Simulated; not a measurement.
# Preparing As2Ir (P2_1/c) as a host crystal, part 3 of 3

Before any defect goes in: As2Ir (P2_1/c) at rest, and how it screens a charge.

Plane-wave PAW DFT, PBEsol; relaxation of the host's cell and atoms; PAW set soft_1 (the session's first sound run).

So far. Step 3 (Dielectric tensors of the host): The principal values of the electronic dielectric tensor are 19.00, 19.56 and 22.36. The principal values of the static dielectric tensor are 26.65, 26.93 and 29.56.

## (6) Defect free supercell relaxed from its symmetric sites

This cell, the one that will hold the defects, is built from the relaxed host. Its coarser k-points can move the atoms a little, so it is relaxed from the symmetric sites, as the reference for the test of stability.

This step: plane-wave PAW DFT, PBEsol; relaxation of the defect-free supercell from its symmetric sites; PAW set soft_1.

pristine.symmetric/input.yaml reads:

```yaml
crystal:
  lattice:
    - [-2.407892039, 6.0765715555, 5.6798891982]
    - [3.6501718676, 0.0, 5.6602694969]
    - [6.0580639066, 6.0765715555, -0.0196197013]
  atoms:
    - { symbol: As, position: [0.2971587251, 0.578764605, 0.5755225543] }
    - { symbol: As, position: [0.7971587251, 0.078764605, 0.0755225543] }
    - { symbol: As, position: [0.0755225543, 0.5485541155, 0.2971587251] }
    - { symbol: As, position: [0.5755225543, 0.0485541155, 0.7971587251] }
    - { symbol: As, position: [0.2028412749, 0.921235395, 0.9244774457] }
    - { symbol: As, position: [0.7028412749, 0.421235395, 0.4244774457] }
    - { symbol: As, position: [0.4244774457, 0.9514458845, 0.2028412749] }
    - { symbol: As, position: [0.9244774457, 0.4514458845, 0.7028412749] }
    - { symbol: As, position: [0.1088693472, 0.0769402664, 0.2613042678] }
    - { symbol: As, position: [0.6088693472, 0.5769402664, 0.7613042678] }
    - { symbol: As, position: [0.2613042678, 0.0528861186, 0.6088693472] }
    - { symbol: As, position: [0.7613042678, 0.5528861186, 0.1088693472] }
    - { symbol: As, position: [0.3911306528, 0.4230597336, 0.2386957322] }
    - { symbol: As, position: [0.8911306528, 0.9230597336, 0.7386957322] }
    - { symbol: As, position: [0.2386957322, 0.4471138814, 0.8911306528] }
    - { symbol: As, position: [0.7386957322, 0.9471138814, 0.3911306528] }
    - { symbol: Ir, position: [0.0103150359, 0.7828758762, 0.4898131449] }
    - { symbol: Ir, position: [0.5103150359, 0.2828758762, 0.9898131449] }
    - { symbol: Ir, position: [0.4898131449, 0.216995943, 0.5103150359] }
    - { symbol: Ir, position: [0.9898131449, 0.716995943, 0.0103150359] }
    - { symbol: Ir, position: [0.4896849641, 0.7171241238, 0.0101868551] }
    - { symbol: Ir, position: [0.9896849641, 0.2171241238, 0.5101868551] }
    - { symbol: Ir, position: [0.0101868551, 0.283004057, 0.9896849641] }
    - { symbol: Ir, position: [0.5101868551, 0.783004057, 0.4896849641] }
basis:
  ecutwfc: 420
  xc_grid: 2
hamiltonian:
  xc: pbesol
  pseudopotentials: { kind: paw, paw: { folder: soft_1 }, xc_functional: pbe }
kpoints:
  mp_grid: { grid: [1, 1, 1], shift: [0.25, 0.25, 0.25] }
scf:
  occupations: { method: fermi_dirac, width: 0.01 }
  max_iter: 80
output:
  forces: true
relax:
  f_tol: 0.01
  max_steps: 60
  escape_saddle: false
checkpoint:
  write: "../pristine.symmetric.run"
  compress: false
  write_wavefunctions: false
  write_every: 100000
```

Run with:

```
$ dft run input.yaml --threads 8 --pin off --max-ram 15073MiB --backend cpu --events-out ev --progress --plain --runs-dir out
```

Numbers of over 12 decimals in the logs are rounded to 6 here.

Output:

```text
[...]
Crystal: 24 atoms, lattice volume = 417.605 Å³
Basis set: ecut = 420 eV, 8179 PW (Γ), exchange–correlation on 120×96×120 points (8 copies of the dense FFT grid, shifted against one another)
Bands: 226, of which v1, the nominal top of the filled ones, is band 188 counted from 1 (187 counted from 0)
Symmetry: 4 space group operations
k-points: 1
[...]
SCF iter   1: F=—  HF=-171426.173136 eV  |F-HF|=—  |Δ(HF+E_count)|=         —  Δρ=4.37e-2  dr2=7.98e0  ethr=3.10e-3  ⟨swp⟩=6.0  Hψ=784  notcnv=0
[...]
SCF iter   8: F=-171424.034246 eV  HF=-171424.034247 eV  |F-HF|=6.24e-7  |Δ(HF+E_count)|=   3.47e-8  Δρ=6.65e-6  dr2=2.19e-7  ethr=6.65e-10  ⟨swp⟩=4.0  Hψ=733  notcnv=0
SCF 1 converged in 8 iterations: F = -171424.034246 eV  dr2 = 2.19e-7
[...]
relax step   1: F+E_penalty+E_count = -171424.03424622 eV  Δ(F+E_penalty+E_count) = +0.000e0 eV  max|allowed force component| = 5.145e-1 eV/Å  Δτ_max = 0.0000 Å  (8 SCF iters, dr2 threshold 2.50e-6 eV, accepted)
[...]
relax step   2: F+E_penalty+E_count = -171424.12059929 eV  Δ(F+E_penalty+E_count) = -8.635e-2 eV  max|allowed force component| = 3.222e-1 eV/Å  Δτ_max = 0.0829 Å  (6 SCF iters, dr2 threshold 1.65e-5 eV, accepted)
relax step   3: F+E_penalty+E_count = -171424.18636463 eV  Δ(F+E_penalty+E_count) = -6.577e-2 eV  max|allowed force component| = 1.122e-1 eV/Å  Δτ_max = 0.0281 Å  (6 SCF iters, dr2 threshold 6.49e-6 eV, accepted)
relax step   4: F+E_penalty+E_count = -171424.18974287 eV  Δ(F+E_penalty+E_count) = -3.378e-3 eV  max|allowed force component| = 2.206e-2 eV/Å  Δτ_max = 0.0077 Å  (6 SCF iters, dr2 threshold 1.52e-6 eV, accepted)
SCF iter   1: F=—  HF=-171424.189915 eV  |F-HF|=—  |Δ(HF+E_count)|=         —  Δρ=1.78e-4  dr2=7.31e-5  ethr=2.00e-7  ⟨swp⟩=2.0  Hψ=350  notcnv=0  defer=32
[...]
SCF iter   6: F=-171424.190066 eV  HF=-171424.190066 eV  |F-HF|=2.62e-10  |Δ(HF+E_count)|=  5.82e-10  Δρ=4.45e-7  dr2=8.27e-10  ethr=1.91e-12  ⟨swp⟩=2.0  Hψ=583  notcnv=0
SCF 5 converged in 6 iterations: F = -171424.190066 eV  dr2 = 8.27e-10
relax step   5: F+E_penalty+E_count = -171424.19006561 eV  Δ(F+E_penalty+E_count) = -3.227e-4 eV  max|allowed force component| = 7.602e-3 eV/Å  Δτ_max = 0.0017 Å  (6 SCF iters, accepted)
SCF converged after 6 iterations
Free energy (F): -171424.190066 eV
[...]
Internal energy: -171424.190066 eV  (E = F + TS)
E sigma→0 (E₀):  -171424.190066 eV
Fermi energy:    15.178558 eV
[...]
--- Forces (eV/Å), atoms counted from 1 ---
  atom   1  As     0.00210266     0.00154843     0.00189479
  atom   2  As     0.00210266     0.00154843     0.00189479
  atom   3  As     0.00256698     0.00461675     0.00403692
  atom   4  As     0.00256698     0.00461675     0.00403692
  atom   5  As    -0.00210266    -0.00154843    -0.00189479
  atom   6  As    -0.00210266    -0.00154843    -0.00189479
  atom   7  As    -0.00256698    -0.00461675    -0.00403692
  atom   8  As    -0.00256698    -0.00461675    -0.00403692
  atom   9  As     0.00253019    -0.00044753    -0.00009160
  atom  10  As     0.00253019    -0.00044753    -0.00009160
  atom  11  As     0.00760180    -0.00727780    -0.00153906
  atom  12  As     0.00760180    -0.00727780    -0.00153906
  atom  13  As    -0.00253019     0.00044753     0.00009160
  atom  14  As    -0.00253019     0.00044753     0.00009160
  atom  15  As    -0.00760180     0.00727780     0.00153906
  atom  16  As    -0.00760180     0.00727780     0.00153906
  atom  17  Ir     0.00521937    -0.00443285    -0.00683856
  atom  18  Ir     0.00521937    -0.00443285    -0.00683856
  atom  19  Ir     0.00030108    -0.00184811     0.00038958
  atom  20  Ir     0.00030108    -0.00184811     0.00038958
  atom  21  Ir    -0.00521937     0.00443285     0.00683856
  atom  22  Ir    -0.00521937     0.00443285     0.00683856
  atom  23  Ir    -0.00030108     0.00184811    -0.00038958
  atom  24  Ir    -0.00030108     0.00184811    -0.00038958
  max |Σ_I F_I| component: 2.22e-18 eV/Å
--- Relaxed structure (5 steps of the walk, 5 accepted, 0 SCFs on fresh bases) ---
  F+E_penalty+E_count = -171424.19006561 eV   max|allowed force component| = 7.602e-3 eV/Å
  atoms:
    - { symbol: As, position: [0.296875, 0.584914, 0.575882] }
    - { symbol: As, position: [0.796875, 0.084914, 0.075882] }
    - { symbol: As, position: [0.074968, 0.552394, 0.296644] }
    - { symbol: As, position: [0.574968, 0.052394, 0.796644] }
    - { symbol: As, position: [0.203125, 0.915086, 0.924118] }
    - { symbol: As, position: [0.703125, 0.415086, 0.424118] }
    - { symbol: As, position: [0.425032, 0.947606, 0.203356] }
    - { symbol: As, position: [0.925032, 0.447606, 0.703356] }
    - { symbol: As, position: [0.110800, 0.084226, 0.260179] }
    - { symbol: As, position: [0.610800, 0.584226, 0.760179] }
    - { symbol: As, position: [0.259701, 0.059788, 0.609658] }
    - { symbol: As, position: [0.759701, 0.559788, 0.109658] }
    - { symbol: As, position: [0.389200, 0.415774, 0.239821] }
    - { symbol: As, position: [0.889200, 0.915774, 0.739821] }
    - { symbol: As, position: [0.240299, 0.440212, 0.890342] }
    - { symbol: As, position: [0.740299, 0.940212, 0.390342] }
    - { symbol: Ir, position: [0.010865, 0.784258, 0.489404] }
    - { symbol: Ir, position: [0.510865, 0.284258, 0.989404] }
    - { symbol: Ir, position: [0.487661, 0.218824, 0.511791] }
    - { symbol: Ir, position: [0.987661, 0.718824, 0.011791] }
    - { symbol: Ir, position: [0.489135, 0.715742, 0.010596] }
    - { symbol: Ir, position: [0.989135, 0.215742, 0.510596] }
    - { symbol: Ir, position: [0.012339, 0.281176, 0.988209] }
    - { symbol: Ir, position: [0.512339, 0.781176, 0.488209] }
```

Wall time 6.6 s (8 threads of Arm Neoverse V2, shared host); peak memory 0.81 GiB; 43 s of CPU time.

Relaxation path:

```
step  energy less that of the first step (eV)  largest force component (eV/Å)
   1                                   0.0000                          0.5145
   2                                  -0.0864                          0.3222
   3                                  -0.1521                          0.1122
   4                                  -0.1555                          0.0221
   5                                  -0.1558                          0.0076
```

Forces are held to the 4 operations that the run works with; a distortion that breaks them can't arise in this run.

The atoms that moved most (Å):

```
atom      dx      dy      dz  length
 As9   0.015   0.005   0.052   0.055
As10   0.015   0.005   0.052   0.055
As13  -0.015  -0.005  -0.052   0.055
As14  -0.015  -0.005  -0.052   0.055
As11   0.034  -0.005   0.030   0.045
As15  -0.034   0.005  -0.030   0.045
As16  -0.034   0.005  -0.030   0.045
As12   0.034  -0.005   0.030   0.045
```

The relaxed structure:

```xyz
24
Lattice="-2.4079 6.0766 5.6799 3.6502 0.0000 5.6603 6.0581 6.0766 -0.0196" Properties=species:S:1:pos:R:3 pbc="T T T"
As    4.9089    5.3034    4.9857
As   -1.1491    5.3034    5.0053
As    3.6329    2.2581    3.5467
As    3.6329    8.3347    3.5467
As    8.4495    6.8498    6.3152
As    2.3914    6.8498    6.3348
As    3.6674    3.8184    7.7738
As    3.6674    9.8950    7.7738
As    1.6168    2.2543    1.1010
As    5.2670    8.3309    6.7612
As    3.2863    5.2827    1.8015
As    0.8784    5.2827    7.4814
As    2.0333    3.8223    4.5593
As    5.6835    9.8989   10.2196
As    6.4220    6.8704    3.8391
As    4.0141    6.8704    9.5190
Ir    5.8014    3.0399    4.4912
Ir    5.8014    9.1165    4.4912
Ir    2.7250    6.0732    3.9984
Ir    0.3171    6.0732    9.6783
Ir    1.4990    3.0366    6.8293
Ir    1.4990    9.1132    6.8293
Ir    6.9833    6.0799    1.6422
Ir    4.5754    6.0799    7.3221
```

The relaxation ends 6.5 meV an atom lower, with a largest force component of 0.0076 eV/Å.

## (7) Defect free supercell relaxed from displaced atoms

This step: plane-wave PAW DFT, PBEsol; relaxation of the defect-free supercell from random displacements, a test of the host's stability; PAW set soft_1.

pristine.rattled/input.yaml, as its differences from pristine.symmetric/input.yaml of step 6:

```diff
@@ -45,6 +45,6 @@
   f_tol: 0.01
-  max_steps: 60
-  escape_saddle: false
+  max_steps: 120
+  random_displacement: { amplitude: 0.08, seed: 1671 }
 checkpoint:
-  write: "../pristine.symmetric.run"
+  write: "../pristine.rattled.run"
   compress: false
```

Output:

```text
[...]
Crystal: 24 atoms, lattice volume = 417.605 Å³
Basis set: ecut = 420 eV, 8179 PW (Γ), exchange–correlation on 120×96×120 points (8 copies of the dense FFT grid, shifted against one another)
Bands: 226, of which v1, the nominal top of the filled ones, is band 188 counted from 1 (187 counted from 0)
Symmetry: 1 space group operations
k-points: 1
[...]
SCF iter   1: F=—  HF=-171425.079751 eV  |F-HF|=—  |Δ(HF+E_count)|=         —  Δρ=4.37e-2  dr2=8.39e0  ethr=3.10e-3  ⟨swp⟩=6.0  Hψ=771  notcnv=0
[...]
SCF iter   8: F=-171422.853725 eV  HF=-171422.853726 eV  |F-HF|=6.59e-7  |Δ(HF+E_count)|=   9.80e-7  Δρ=9.68e-6  dr2=4.20e-7  ethr=6.65e-10  ⟨swp⟩=5.0  Hψ=817  notcnv=0
SCF 1 converged in 8 iterations: F = -171422.853725 eV  dr2 = 4.20e-7
[...]
relax step   1: F+E_penalty+E_count = -171422.85372520 eV  Δ(F+E_penalty+E_count) = +0.000e0 eV  max|allowed force component| = 2.037e0 eV/Å  Δτ_max = 0.0000 Å  (8 SCF iters, dr2 threshold 2.50e-6 eV, accepted)
[...]
relax step   2: F+E_penalty+E_count = -171423.33893974 eV  Δ(F+E_penalty+E_count) = -4.852e-1 eV  max|allowed force component| = 1.622e0 eV/Å  Δτ_max = 0.1957 Å  (6 SCF iters, dr2 threshold 1.00e-4 eV, accepted)
relax step   3: F+E_penalty+E_count = -171424.07455294 eV  Δ(F+E_penalty+E_count) = -7.356e-1 eV  max|allowed force component| = 5.986e-1 eV/Å  Δτ_max = 0.2000 Å  (6 SCF iters, dr2 threshold 1.00e-4 eV, accepted)
relax step   4: F+E_penalty+E_count = -171424.13275950 eV  Δ(F+E_penalty+E_count) = -5.821e-2 eV  max|allowed force component| = 3.763e-1 eV/Å  Δτ_max = 0.0848 Å  (6 SCF iters, dr2 threshold 4.88e-5 eV, accepted)
relax step   5: F+E_penalty+E_count = -171424.18768146 eV  Δ(F+E_penalty+E_count) = -5.492e-2 eV  max|allowed force component| = 7.947e-2 eV/Å  Δτ_max = 0.0459 Å  (6 SCF iters, dr2 threshold 1.93e-5 eV, accepted)
relax step   6: F+E_penalty+E_count = -171424.18982224 eV  Δ(F+E_penalty+E_count) = -2.141e-3 eV  max|allowed force component| = 2.663e-2 eV/Å  Δτ_max = 0.0062 Å  (6 SCF iters, dr2 threshold 3.95e-7 eV, accepted)
SCF iter   1: F=—  HF=-171424.189944 eV  |F-HF|=—  |Δ(HF+E_count)|=         —  Δρ=2.07e-4  dr2=8.89e-5  ethr=2.88e-7  ⟨swp⟩=3.0  Hψ=351  notcnv=0  defer=32
[...]
SCF iter   6: F=-171424.190081 eV  HF=-171424.190081 eV  |F-HF|=0.00e0  |Δ(HF+E_count)|=  4.37e-10  Δρ=3.96e-7  dr2=5.95e-10  ethr=1.76e-12  ⟨swp⟩=2.0  Hψ=588  notcnv=0
SCF 7 converged in 6 iterations: F = -171424.190081 eV  dr2 = 5.95e-10
relax step   7: F+E_penalty+E_count = -171424.19008110 eV  Δ(F+E_penalty+E_count) = -2.589e-4 eV  max|allowed force component| = 7.600e-3 eV/Å  Δτ_max = 0.0026 Å  (6 SCF iters, accepted)
SCF converged after 6 iterations
Free energy (F): -171424.190081 eV
[...]
Internal energy: -171424.190081 eV  (E = F + TS)
E sigma→0 (E₀):  -171424.190081 eV
Fermi energy:    15.178731 eV
[...]
--- Forces (eV/Å), atoms counted from 1 ---
  atom   1  As     0.00032000     0.00089470     0.00106032
  atom   2  As     0.00342498     0.00067956    -0.00293235
  atom   3  As    -0.00278191     0.00048239     0.00065702
  atom   4  As     0.00092945     0.00050558    -0.00038820
  atom   5  As    -0.00259515     0.00159451     0.00159811
  atom   6  As    -0.00151770    -0.00412948    -0.00119652
  atom   7  As    -0.00391243    -0.00382724    -0.00146249
  atom   8  As     0.00304857     0.00018417     0.00031849
  atom   9  As    -0.00097532    -0.00001628    -0.00312499
  atom  10  As     0.00127201    -0.00101913    -0.00517765
  atom  11  As    -0.00175411     0.00042190    -0.00025369
  atom  12  As     0.00185756    -0.00512459    -0.00487768
  atom  13  As     0.00105879     0.00274878     0.00301104
  atom  14  As    -0.00289843    -0.00050576     0.00434935
  atom  15  As     0.00021115     0.00321285     0.00174246
  atom  16  As     0.00119086     0.00112972     0.00617738
  atom  17  Ir     0.00025115    -0.00037084    -0.00444178
  atom  18  Ir    -0.00054186    -0.00263664    -0.00714138
  atom  19  Ir    -0.00190943     0.00227178    -0.00419082
  atom  20  Ir    -0.00306728     0.00099422    -0.00037796
  atom  21  Ir     0.00075920     0.00292361     0.00759957
  atom  22  Ir    -0.00070001     0.00476531     0.00698703
  atom  23  Ir     0.00450938    -0.00123488     0.00154026
  atom  24  Ir     0.00382047    -0.00394606     0.00052537
  max |Σ_I F_I| component: 1.81e-6 eV/Å
--- Relaxed structure (7 steps of the walk, 7 accepted, 0 SCFs on fresh bases) ---
  F+E_penalty+E_count = -171424.19008110 eV   max|allowed force component| = 7.600e-3 eV/Å
  atoms:
    - { symbol: As, position: [0.296340, 0.584476, 0.575919] }
    - { symbol: As, position: [0.796383, 0.084488, 0.075887] }
    - { symbol: As, position: [0.074455, 0.551981, 0.296687] }
    - { symbol: As, position: [0.574474, 0.051995, 0.796662] }
    - { symbol: As, position: [0.202580, 0.914577, 0.924120] }
    - { symbol: As, position: [0.702596, 0.414569, 0.424144] }
    - { symbol: As, position: [0.424463, 0.947097, 0.203409] }
    - { symbol: As, position: [0.924488, 0.447040, 0.703347] }
    - { symbol: As, position: [0.110240, 0.083814, 0.260197] }
    - { symbol: As, position: [0.610284, 0.583824, 0.760193] }
    - { symbol: As, position: [0.259095, 0.059434, 0.609673] }
    - { symbol: As, position: [0.759149, 0.559422, 0.109687] }
    - { symbol: As, position: [0.388679, 0.415263, 0.239825] }
    - { symbol: As, position: [0.888667, 0.915229, 0.739872] }
    - { symbol: As, position: [0.239836, 0.439630, 0.890348] }
    - { symbol: As, position: [0.739823, 0.939578, 0.390354] }
    - { symbol: Ir, position: [0.010291, 0.783784, 0.489465] }
    - { symbol: Ir, position: [0.510329, 0.283812, 0.989449] }
    - { symbol: Ir, position: [0.487114, 0.218401, 0.511789] }
    - { symbol: Ir, position: [0.987123, 0.718373, 0.011816] }
    - { symbol: Ir, position: [0.488634, 0.715269, 0.010581] }
    - { symbol: Ir, position: [0.988601, 0.215249, 0.510581] }
    - { symbol: Ir, position: [0.011852, 0.280655, 0.988211] }
    - { symbol: Ir, position: [0.511835, 0.780658, 0.488245] }
```

It took 15 s on 8 threads; peak memory 0.86 GiB.

The steps of the relaxation:

```
step  energy less that of the first step (eV)  largest force component (eV/Å)
   1                                   0.0000                          2.0372
   2                                  -0.4852                          1.6223
   3                                  -1.2208                          0.5986
   4                                  -1.2790                          0.3763
   5                                  -1.3340                          0.0795
   6                                  -1.3361                          0.0266
   7                                  -1.3364                          0.0076
```

The atoms that moved most (Å, from the sites as typed, ahead of the random displacement, the mean shift of all atoms taken out):

```
atom      dx      dy      dz  length
As10   0.015   0.005   0.053   0.055
As14  -0.015  -0.005  -0.053   0.055
As13  -0.015  -0.005  -0.052   0.055
 As9   0.015   0.005   0.052   0.055
As16  -0.035   0.005  -0.031   0.046
As12   0.034  -0.005   0.030   0.046
As15  -0.034   0.005  -0.030   0.046
As11   0.034  -0.005   0.030   0.046
```

The relaxed structure:

```xyz
24
Lattice="-2.4079 6.0766 5.6799 3.6502 0.0000 5.6603 6.0581 6.0766 -0.0196" Properties=species:S:1:pos:R:3 pbc="T T T"
As    4.9088    5.3003    4.9802
As   -1.1495    5.3004    5.0001
As    3.6329    2.2553    3.5414
As    3.6327    8.3318    3.5416
As    8.4490    6.8465    6.3093
As    2.3910    6.8467    6.3289
As    3.6673    3.8153    7.7677
As    3.6666    9.8917    7.7676
As    1.6168    2.2510    1.0955
As    5.2669    8.3278    6.7560
As    3.2865    5.2791    1.7961
As    0.8785    5.2795    7.4762
As    2.0328    3.8192    4.5534
As    5.6831    9.8959   10.2135
As    6.4210    6.8676    3.8332
As    4.0130    6.8676    9.5127
Ir    5.8014    3.0368    4.4853
Ir    5.8013    9.1135    4.4857
Ir    2.7247    6.0699    3.9929
Ir    0.3169    6.0701    9.6727
Ir    1.4984    3.0335    6.8238
Ir    1.4984    9.1099    6.8235
Ir    6.9825    6.0770    1.6365
Ir    4.5749    6.0771    7.3163
```

The relaxation ends 56 meV an atom lower than the displaced start, with a largest force component of 0.0076 eV/Å.

## (8) Results

```
primitive cell vectors, lengths                                      : 6.058, 6.077, 6.169 Å
electronic dielectric constant                                       : principal values (19.00, 19.56, 22.36)
static dielectric constant                                           : principal values (26.65, 26.93, 29.56)
gap on the k-mesh of the response run (PBEsol)                       : 1.02 eV
supercell relaxed in its symmetry less the displaced and relaxed one : 0.000 eV
energy an atom at one point at (¼, ¼, ¼) less that on the dense mesh : -0.007 eV
```

What this shows: Step 6: From the first step to the last the energy fell by 0.156 eV, and the largest move was 0.05 Å (As9 and 3 other atoms alike). Judged within 0.08 Å, the space group went from P2_1/c to P-1. Step 7: The energy fell by 1.336 eV from the randomly displaced start; against the sites as typed, As10 ends farthest off, by 0.06 Å, once the mean shift is taken out. The displaced cell ends within 0.01 eV of the symmetric one relaxed in its symmetry; both have left the space group of the host as typed, so the structure that they share lies below it at these k-points. The k-mesh can miss the band edges, so this gap is an upper bound at this level. All at zero temperature.

[Logs are printed without paths, hosts, clocks, repeated set-up lines and the standing remarks that a program may print on its own settings, such as how far it seeks lower states.]

[Hosts, paths, dates, database ids (printed as entryN), source tags and the programs' standing remarks are cut or masked in the printed files.]

[Runs of the host that timed out are not shown.]

[For some hosts the program warned that the k-mesh of the response run may be too coarse for force constants and the static dielectric constant; such warnings are not always shown.]

[The program warned that the k-mesh of a response run behind this text may be too coarse: force constants, and the static dielectric constant and all else formed from them, are not shown converged.]
